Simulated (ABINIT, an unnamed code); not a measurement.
**Quasiparticle gap of Sr2MgWO6 (Fm-3m) in ABINIT**

How does a plane-wave GW calculation on Sr2MgWO6 (Fm-3m) run from the first input to the gap?

Calculated with ABINIT 10.8.3; LDA and many-body steps on it, plane waves.

## (1) The structure

Symmetry: Fm-3m, No. 225, cubic system. The conventional cell has a = 8.029 Å, b = 8.029 Å, c = 8.029 Å, α = 90.00°, β = 90.00°, γ = 90.00°. Nearest to Sr lie 12 O at 2.84 Å. Nearest to Mg lie 6 O at 2.07 Å. Nearest to W lie 6 O at 1.95 Å. Nearest to O lie 1 W at 1.95 Å and 1 Mg at 2.07 Å and 4 Sr at 2.84 Å. Farther neighbours and most contacts between anions are not listed.

The cell and positions are those that the Materials Project relaxed with its own functionals (PBE, PBE+U or r2SCAN), kept fixed. Spin-orbit coupling is left out unless a step names it.

## (2) Ground state

This step: ABINIT 10.8.3; DFT, LDA, plane waves, norm-conserving pseudopotentials.

The ground-state density comes first.

Input file run.abi:

```
acell 3*1.0 Angstrom
rprim 
  0.000000000000 4.014636000000 4.014636000000
  4.014636000000 0.000000000000 4.014636000000
  4.014636000000 4.014636000000 0.000000000000
ntypat 4
znucl 38 12 74 8
natom 10
typat 1 1 2 3 4 4 4 4 4 4
xred 
  0.250000000000 0.250000000000 0.250000000000
  0.750000000000 0.750000000000 0.750000000000
  0.500000000000 0.500000000000 0.500000000000
  0.000000000000 -0.000000000000 0.000000000000
  0.757321000000 0.242679000000 0.757321000000
  0.242679000000 0.242679000000 0.757321000000
  0.757321000000 0.757321000000 0.242679000000
  0.757321000000 0.242679000000 0.242679000000
  0.242679000000 0.757321000000 0.242679000000
  0.242679000000 0.757321000000 0.757321000000
pp_dirpath "pseudos"
pseudos "Sr.upf, Mg.upf, W.upf, O.upf"
ecut 38
ngkpt 4 4 4
nshiftk 1
shiftk 0 0 0
kptopt 1
chksymbreak 0
nband 49
occopt 1
tolvrs 1e-10
nstep 60
prtwf 0
optforces 0
optstress 0
indata_prefix "in"
outdata_prefix "out"
tmpdata_prefix "tmp"
```

Run with:

```sh
$ OMP_NUM_THREADS=1 mpirun -n 4 abinit run.abi > log
```

Numbers of over 12 decimals in the logs are rounded to 6 here.

Log:

```text
.Version 10.8.3 of ABINIT. v10.8.2 released Aug 2026.

 Symmetries : space group Fm -3 m (#225); Bravais cF (face-center cubic)
================================================================================
 Values of the parameters that define the memory need of the present run
     intxc =       0    ionmov =       0      iscf =       7    lmnmax =       8
     lnmax =       8     mgfft =      60  mpssoang =       4    mqgrid =    3001
     natom =      10  nloc_mem =       1    nspden =       1   nspinor =       1
    nsppol =       1      nsym =      48    n1xccc =    2501    ntypat =       4
    occopt =       1   xclevel =       1
-    mband =          49        mffmem =           1         mkmem =           2
       mpw =        9798          nfft =      216000          nkpt =           8
================================================================================
  Rough estimation (10% accuracy) of disk space for files :
================================================================================

--------------------------------------------------------------------------------
------------- Echo of variables that govern the present computation ------------
--------------------------------------------------------------------------------
 -outvars: echo values of preprocessed input variables --------
            acell      1.8897261259E+00  1.8897261259E+00  1.8897261259E+00 Bohr

      chksymbreak           0
             ecut      3.80000000E+01 Hartree
-          fftalg         312

              ixc       -1012
              kpt      0.00000000E+00  0.00000000E+00  0.00000000E+00
                       2.50000000E-01  0.00000000E+00  0.00000000E+00
                       5.00000000E-01  0.00000000E+00  0.00000000E+00
                       2.50000000E-01  2.50000000E-01  0.00000000E+00
                       5.00000000E-01  2.50000000E-01  0.00000000E+00
                      -2.50000000E-01  2.50000000E-01  0.00000000E+00
                       5.00000000E-01  5.00000000E-01  0.00000000E+00
                      -2.50000000E-01  5.00000000E-01  2.50000000E-01
         kptrlatt        4    0    0      0    4    0      0    0    4
          kptrlen      4.29160785E+01
P           mkmem           2
            natom          10
            nband          49
            ngfft          60      60      60
             nkpt           8
            nstep          60
             nsym          48
           ntypat           4
              occ      2.000000  2.000000  2.000000  2.000000  2.000000  2.000000
                       2.000000  2.000000  2.000000  2.000000  2.000000  2.000000
                       2.000000  2.000000  2.000000  2.000000  2.000000  2.000000
                       2.000000  2.000000  2.000000  2.000000  2.000000  2.000000
                       2.000000  2.000000  2.000000  2.000000  2.000000  2.000000
                       2.000000  2.000000  2.000000  2.000000  2.000000  2.000000
                       2.000000  2.000000  2.000000  2.000000  0.000000  0.000000
                       0.000000  0.000000  0.000000  0.000000  0.000000  0.000000
                       0.000000
        optforces           0
        optstress           0
            prtwf           0
            rprim      0.0000000000E+00  4.0146360000E+00  4.0146360000E+00
                       4.0146360000E+00  0.0000000000E+00  4.0146360000E+00
                       4.0146360000E+00  4.0146360000E+00  0.0000000000E+00
          spgroup         225

           tolvrs      1.00000000E-10

             xred      2.5000000000E-01  2.5000000000E-01  2.5000000000E-01
                       7.5000000000E-01  7.5000000000E-01  7.5000000000E-01
[...]
znucl       38.00000   12.00000   74.00000    8.00000

================================================================================

 chkinp: Checking input parameters for consistency.

================================================================================
== DATASET  1 ==================================================================
-   mpi_nproc: 4, omp_nthreads: 1 (-1 if OMP is not activated)

--- !DatasetInfo
iteration_state: {dtset: 1, }
dimensions: {natom: 10, nkpt: 8, mband: 49, nsppol: 1, nspinor: 1, nspden: 1, mpw: 9798, }
cutoff_energies: {ecut:  38.0, pawecutdg:  -1.0, }
electrons: {nelect:   8.00000000E+01, charge:   0.00000000E+00, occopt:   1.00000000E+00, tsmear:   1.00000000E-02, }

 Real(R)+Recip(G) space primitive vectors, cartesian coordinates (Bohr,Bohr^-1):
 R(1)=  0.0000000  7.5865625  7.5865625  G(1)= -0.0659060  0.0659060  0.0659060
 R(2)=  7.5865625  0.0000000  7.5865625  G(2)=  0.0659060 -0.0659060  0.0659060
 R(3)=  7.5865625  7.5865625  0.0000000  G(3)=  0.0659060  0.0659060 -0.0659060
 Unit cell volume ucvol=  8.7330334E+02 bohr^3
 Angles (23,13,12)=  6.00000000E+01  6.00000000E+01  6.00000000E+01 degrees

 getcut: wavevector=  0.0000  0.0000  0.0000  ngfft=  60  60  60
         ecut(hartree)=     38.000   => boxcut(ratio)=   2.01527

--- Pseudopotential description ------------------------------------------------
- Sr Generated using ONCVPSP code by D. R. Hamann
- 38.00000  10.00000  180309                  znucl, zion, pspdat
12 -1012 2 -1 1812                            pspcod,pspxc,lmax,lloc,mmax
     nproj     2     2     2     0
  pspatm : epsatm=   12.22067766
[...]
12 -1012 2 -1 926                             pspcod,pspxc,lmax,lloc,mmax
     nproj     2     2     1     0
  pspatm : epsatm=    6.27558587
         --- l  ekb(1:nproj) -->
[...]
2   -1.033686
 pspatm: atomic psp has been read  and splines computed

   6.60850960E+03                                ecore*ucvol(ha*bohr**3)
--------------------------------------------------------------------------------

_setup2: Arith. and geom. avg. npw (full set) are    9781.891    9781.859

================================================================================

--- !BeginCycle
iteration_state: {dtset: 1, }
solver: {iscf: 7, nstep: 60, nline: 4, wfoptalg: 0, }
tolerances: {tolvrs: 1.00E-10, }

     iter   Etot(hartree)      deltaE(h)  residm     vres2
 ETOT  1  -302.31972997422    -3.023E+02 9.458E-02 4.584E+03
 ETOT  2  -299.54101688532     2.779E+00 2.665E-02 2.069E+04
 ETOT  3  -303.30375818155    -3.763E+00 2.171E-02 5.068E+02
 ETOT  4  -303.33064557555    -2.689E-02 4.333E-03 2.150E+02
 ETOT  5  -303.35888177774    -2.824E-02 7.169E-04 1.592E+00
 ETOT  6  -303.35894707263    -6.529E-05 1.012E-03 1.788E+00
 ETOT  7  -303.35913640338    -1.893E-04 3.877E-04 1.152E-02
 ETOT  8  -303.35913867689    -2.274E-06 6.401E-04 1.799E-03
 ETOT  9  -303.35913890421    -2.273E-07 3.921E-04 1.799E-05
 ETOT 10  -303.35913890581    -1.598E-09 5.659E-04 7.026E-07
 ETOT 11  -303.35913890590    -9.453E-11 2.815E-04 5.922E-08
 ETOT 12  -303.35913890591    -5.286E-12 3.574E-04 9.555E-11

 At SCF step   12       vres2   =  9.56E-11 < tolvrs=  1.00E-10 =>converged.

--- !ResultsGS
iteration_state: {dtset: 1, }
comment   : Summary of ground state results
lattice_vectors:
- [  0.0000000,   7.5865625,   7.5865625, ]
- [  7.5865625,   0.0000000,   7.5865625, ]
- [  7.5865625,   7.5865625,   0.0000000, ]
lattice_lengths: [  10.72902,   10.72902,   10.72902, ]
lattice_angles: [ 60.000,  60.000,  60.000, ] # degrees, (23, 13, 12)
lattice_volume:   8.7330334E+02
convergence: {deltae: -5.286E-12, res2:  9.555E-11, residm:  3.574E-04, diffor:  0.000E+00, }
etotal    :  -3.03359139E+02
entropy   :   0.00000000E+00
fermie    :   2.21215431E-01
cartesian_stress_tensor: null
pressure_GPa: null
xred      :
- [  2.5000E-01,   2.5000E-01,   2.5000E-01, Sr]
- [  7.5000E-01,   7.5000E-01,   7.5000E-01, Sr]
- [  5.0000E-01,   5.0000E-01,   5.0000E-01, Mg]
- [  0.0000E+00,   0.0000E+00,   0.0000E+00,  W]
- [  7.5732E-01,   2.4268E-01,   7.5732E-01,  O]
- [  2.4268E-01,   2.4268E-01,   7.5732E-01,  O]
- [  7.5732E-01,   7.5732E-01,   2.4268E-01,  O]
- [  7.5732E-01,   2.4268E-01,   2.4268E-01,  O]
- [  2.4268E-01,   7.5732E-01,   2.4268E-01,  O]
- [  2.4268E-01,   7.5732E-01,   7.5732E-01,  O]
cartesian_forces: null
force_length_stats: {min: null, max: null, mean: null, }

 Integrated electronic density in atomic spheres:
 ------------------------------------------------
 Atom  Sphere_radius  Integrated_density
[...]
================================================================================

 ----iterations are completed or convergence reached----

 Mean square residual over all n,k,spin=   13.290E-07; max=  35.740E-05
 reduced coordinates (array xred) for   10 atoms
[...]
0.242679000000      0.242679000000      0.757321000000
       0.757321000000      0.757321000000      0.242679000000
       0.757321000000      0.242679000000      0.242679000000
       0.242679000000      0.757321000000      0.242679000000
       0.242679000000      0.757321000000      0.757321000000
 rms dE/dt=  0.0000E+00; max dE/dt=  0.0000E+00; dE/dt below (all hartree)
    1       0.000000000000      0.000000000000      0.000000000000
    2       0.000000000000      0.000000000000      0.000000000000
    3       0.000000000000      0.000000000000      0.000000000000
    4       0.000000000000      0.000000000000      0.000000000000
    5       0.000000000000      0.000000000000      0.000000000000
    6       0.000000000000      0.000000000000      0.000000000000
    7       0.000000000000      0.000000000000      0.000000000000
    8       0.000000000000      0.000000000000      0.000000000000
    9       0.000000000000      0.000000000000      0.000000000000
   10       0.000000000000      0.000000000000      0.000000000000

 cartesian coordinates (angstrom) at end:
[...]
6      4.014636     4.014636     1.948536
    7      4.014636     4.014636     6.080736
    8      1.948536     4.014636     4.014636
    9      4.014636     1.948536     4.014636
   10      6.080736     4.014636     4.014636
 length scales=  1.889726125908  1.889726125908  1.889726125908 bohr
              =  1.000000000000  1.000000000000  1.000000000000 angstroms
 prteigrs : about to open file out_EIG
 Fermi (or HOMO) energy (hartree) =   0.22122   Average Vxc (hartree)=  -0.42359
 Eigenvalues (hartree) for nkpt=   8  k points:
 kpt#   1, nband= 49, wtk=  0.01563, kpt=  0.0000  0.0000  0.0000 (reduced coord)
  -2.51856   -2.40934   -1.21293   -1.21293   -1.21293   -1.20236   -1.20236   -1.20236
  -0.98528   -0.98372   -0.40929   -0.37170   -0.37170   -0.35486   -0.35486   -0.35486
  -0.33119   -0.33119   -0.33119   -0.32358   -0.32358   -0.32358    0.02423    0.07199
   0.07199    0.07199    0.07655    0.07655    0.11371    0.11371    0.11371    0.18095
   0.18095    0.18095    0.20225    0.20225    0.20225    0.22122    0.22122    0.22122
   0.32278    0.32278    0.32278    0.41069    0.41069    0.41098    0.46105    0.46105
   0.46105
 prteigrs : prtvol=0 or 1, do not print more k-points.

--- !EnergyTerms
iteration_state     : {dtset: 1, }
comment             : Components of total free energy in Hartree
kinetic             :  1.38398334088195E+02
hartree             :  6.89403897883980E+01
xc                  : -6.56099426581200E+01
Ewald energy        : -2.06422581803968E+02
psp_core            :  7.56725560332374E+00
local_psp           : -2.35220656907209E+02
non_local_psp       : -1.10119370165282E+01
total_energy        : -3.03359138905909E+02
total_energy_eV     : -8.25482270001690E+03
band_energy         : -3.18500764801373E+01

== END DATASET(S) ==============================================================
================================================================================

 -outvars: echo values of variables after computation  --------
           etotal     -3.0335913891E+02
            nband          49
             nkpt           8
          spgroup         225
 [... the other variables as echoed above ...]

 Calculation completed.
```

Elapsed: 1.8 min, on 4 MPI ranks of Arm Neoverse N1, shared host; peak memory 0.5 GiB.

Numbers from this step:

```
total energy               : -8254.8227 eV
gap                        : 2.654 eV
k of the valence top       : 0, 0, 0
k of the conduction bottom : 0.5, 0.5, 0
least direct gap           : 2.731 eV
```

The gap is indirect, with the least direct gap 0.08 eV higher.

## (3) Empty states on the mesh, 2×2×2 mesh, 274 bands

The sums over transitions need many empty states on a uniform mesh; this step solves for them.

run.abi: that of step 2 with these lines changed.

```diff
@@ -23,3 +23,3 @@
 ecut 38
-ngkpt 4 4 4
+ngkpt 2 2 2
 nshiftk 1
@@ -28,9 +28,10 @@
 chksymbreak 0
-nband 49
-occopt 1
-tolvrs 1e-10
+iscf -2
+irdden 1
+istwfk *1
+nband 274
+nbdbuf 24
+tolwfr 1e-09
 nstep 60
-prtwf 0
-optforces 0
-optstress 0
+prtvol 0
 indata_prefix "in"
```

Log:

```text
.Version 10.8.3 of ABINIT. v10.8.2 released Aug 2026.

 Symmetries : space group Fm -3 m (#225); Bravais cF (face-center cubic)
[... echo of the input left out ...]
== DATASET  1 ==================================================================
-   mpi_nproc: 4, omp_nthreads: 1 (-1 if OMP is not activated)
-    --> not optimal distribution: autoparal keyword recommended in input file <--

--- !DatasetInfo
iteration_state: {dtset: 1, }
dimensions: {natom: 10, nkpt: 3, mband: 274, nsppol: 1, nspinor: 1, nspden: 1, mpw: 9841, }
cutoff_energies: {ecut:  38.0, pawecutdg:  -1.0, }
electrons: {nelect:   8.00000000E+01, charge:   0.00000000E+00, occopt:   1.00000000E+00, tsmear:   1.00000000E-02, }

 Real(R)+Recip(G) space primitive vectors, cartesian coordinates (Bohr,Bohr^-1):
 R(1)=  0.0000000  7.5865625  7.5865625  G(1)= -0.0659060  0.0659060  0.0659060
 R(2)=  7.5865625  0.0000000  7.5865625  G(2)=  0.0659060 -0.0659060  0.0659060
 R(3)=  7.5865625  7.5865625  0.0000000  G(3)=  0.0659060  0.0659060 -0.0659060
 Unit cell volume ucvol=  8.7330334E+02 bohr^3
 Angles (23,13,12)=  6.00000000E+01  6.00000000E+01  6.00000000E+01 degrees

 getcut: wavevector=  0.0000  0.0000  0.0000  ngfft=  60  60  60
         ecut(hartree)=     38.000   => boxcut(ratio)=   2.01527

--- Pseudopotential description ------------------------------------------------
- Sr Generated using ONCVPSP code by D. R. Hamann
- 38.00000  10.00000  180309                  znucl, zion, pspdat
12 -1012 2 -1 1812                            pspcod,pspxc,lmax,lloc,mmax
     nproj     2     2     2     0
  pspatm : epsatm=   12.22067766
         --- l  ekb(1:nproj) -->
             0   10.067142    1.054393
             1    7.520551    1.675795
             2    4.085003    0.971115
 pspatm: atomic psp has been read  and splines computed

- Mg Generated using ONCVPSP code by D. R. Hamann
- 12.00000  10.00000  180309                  znucl, zion, pspdat
12 -1012 1 -1 1510                            pspcod,pspxc,lmax,lloc,mmax
     nproj     2     2     0     0
  pspatm : epsatm=    9.23542517
         --- l  ekb(1:nproj) -->
[...]
pspatm: atomic psp has been read  and splines computed

- W Generated using ONCVPSP code by D. R. Hamann
- 74.00000  14.00000  180309                  znucl, zion, pspdat
12 -1012 3 -1 1380                            pspcod,pspxc,lmax,lloc,mmax
     nproj     2     2     2     2
  pspatm : epsatm=   11.27607432
         --- l  ekb(1:nproj) -->
[...]
pspatm: atomic psp has been read  and splines computed

- O Generated using ONCVPSP code by D. R. Hamann
-  8.00000   6.00000  201201                  znucl, zion, pspdat
12 -1012 2 -1 926                             pspcod,pspxc,lmax,lloc,mmax
     nproj     2     2     1     0
  pspatm : epsatm=    6.27558587
         --- l  ekb(1:nproj) -->
[...]
2   -1.033686
[...]
7.67E-04  3.28E-03
 -2.5186E+00 -2.4093E+00 -1.2129E+00 -1.2129E+00 -1.2129E+00 -1.2024E+00
 -1.2024E+00 -1.2024E+00 -9.8528E-01 -9.8372E-01 -4.0929E-01 -3.7170E-01
 -3.7170E-01 -3.5486E-01 -3.5486E-01 -3.5486E-01 -3.3119E-01 -3.3119E-01
[...]
2.9565E+00  2.9565E+00  2.9565E+00  2.9566E+00  2.9686E+00  2.9686E+00
  2.9686E+00  2.9829E+00  2.9829E+00  2.9832E+00  2.9966E+00  2.9971E+00
  3.0092E+00  3.0202E+00  3.0213E+00  3.0272E+00
 prteigrs : prtvol=0 or 1, do not print more k-points.

--- !ResultsGS
iteration_state: {dtset: 1, }
comment   : Summary of ground state results
lattice_vectors:
- [  0.0000000,   7.5865625,   7.5865625, ]
- [  7.5865625,   0.0000000,   7.5865625, ]
- [  7.5865625,   7.5865625,   0.0000000, ]
lattice_lengths: [  10.72902,   10.72902,   10.72902, ]
lattice_angles: [ 60.000,  60.000,  60.000, ] # degrees, (23, 13, 12)
lattice_volume:   8.7330334E+02
convergence: {deltae:  0.000E+00, res2:  0.000E+00, residm:  9.929E-10, diffor:  0.000E+00, }
etotal    :  -3.03359139E+02
entropy   :   0.00000000E+00
fermie    :   2.21215431E-01
cartesian_stress_tensor: null
pressure_GPa: null
xred      :
- [  2.5000E-01,   2.5000E-01,   2.5000E-01, Sr]
- [  7.5000E-01,   7.5000E-01,   7.5000E-01, Sr]
- [  5.0000E-01,   5.0000E-01,   5.0000E-01, Mg]
- [  0.0000E+00,   0.0000E+00,   0.0000E+00,  W]
- [  7.5732E-01,   2.4268E-01,   7.5732E-01,  O]
- [  2.4268E-01,   2.4268E-01,   7.5732E-01,  O]
- [  7.5732E-01,   7.5732E-01,   2.4268E-01,  O]
- [  7.5732E-01,   2.4268E-01,   2.4268E-01,  O]
- [  2.4268E-01,   7.5732E-01,   2.4268E-01,  O]
- [  2.4268E-01,   7.5732E-01,   7.5732E-01,  O]
cartesian_forces: null
force_length_stats: {min: null, max: null, mean: null, }

 Integrated electronic density in atomic spheres:
 ------------------------------------------------
 Atom  Sphere_radius  Integrated_density
[...]
================================================================================

 ----iterations are completed or convergence reached----

 Mean square residual over all n,k,spin=   44.209E-11; max=  99.290E-11
 reduced coordinates (array xred) for   10 atoms
[...]
0.242679000000      0.757321000000      0.242679000000
       0.242679000000      0.757321000000      0.757321000000

 cartesian coordinates (angstrom) at end:
    1      2.007318     2.007318     2.007318
    2      6.021954     6.021954     6.021954
[...]
9      4.014636     1.948536     4.014636
   10      6.080736     4.014636     4.014636
 length scales=  1.889726125908  1.889726125908  1.889726125908 bohr
              =  1.000000000000  1.000000000000  1.000000000000 angstroms
 prteigrs : about to open file out_EIG
 Eigenvalues (hartree) for nkpt=   3  k points:
 kpt#   1, nband=274, wtk=  0.12500, kpt=  0.0000  0.0000  0.0000 (reduced coord)
[...]
2.93955    2.93955    2.95651    2.95654    2.95654    2.95656    2.96857    2.96858
   2.96861    2.98287    2.98291    2.98321    2.99663    2.99707    3.00920    3.02024
   3.02130    3.02724
 prteigrs : prtvol=0 or 1, do not print more k-points.

== END DATASET(S) ==============================================================
================================================================================

 -outvars: echo values of variables after computation  --------
            nband         274
             nkpt           3
          spgroup         225
 [... the other variables as echoed above ...]

 Calculation completed.
```

Run time: 4.6 min. Hardware: 4 MPI ranks; peak memory 0.48 GiB.

Numbers from this step:

| Property | Result |
| --- | --- |
| gap | 2.654 eV |
| k of the valence top | 0, 0, 0 |
| k of the conduction bottom | 0.5, 0.5, 0 |
| least direct gap | 2.731 eV |
| k points computed | 3 |
| lowest point of the top converged band, above the valence top | 71.2669 eV |

On this mesh the gap is 2.654 eV.

(Part 1 of 2 ends here.)

[Paths, hosts, dates, memory and timing lines, banners, echoed tables and standing remarks are left out of the program output.]

[Logs are printed without paths, hosts, clocks, repeated set-up lines and the standing remarks that a program may print on its own settings, such as how far it seeks lower states.]

[Runs of the session that timed out or met a known fault of the program may be left out.]

[Hosts, paths, dates, database ids (printed as entryN), source tags and the programs' standing remarks are cut or masked in the printed files.]

[G0W0 gaps are taken among the corrected bands and points alone; a level outside them can change the order at an edge.]

[Where the unnamed code stands beside ABINIT at settings called matched, ABINIT's density can come from a denser mesh and the files from another edition; pairs whose starting gaps differed by over 0.03 eV were left out, so agreement reads better than it is.]
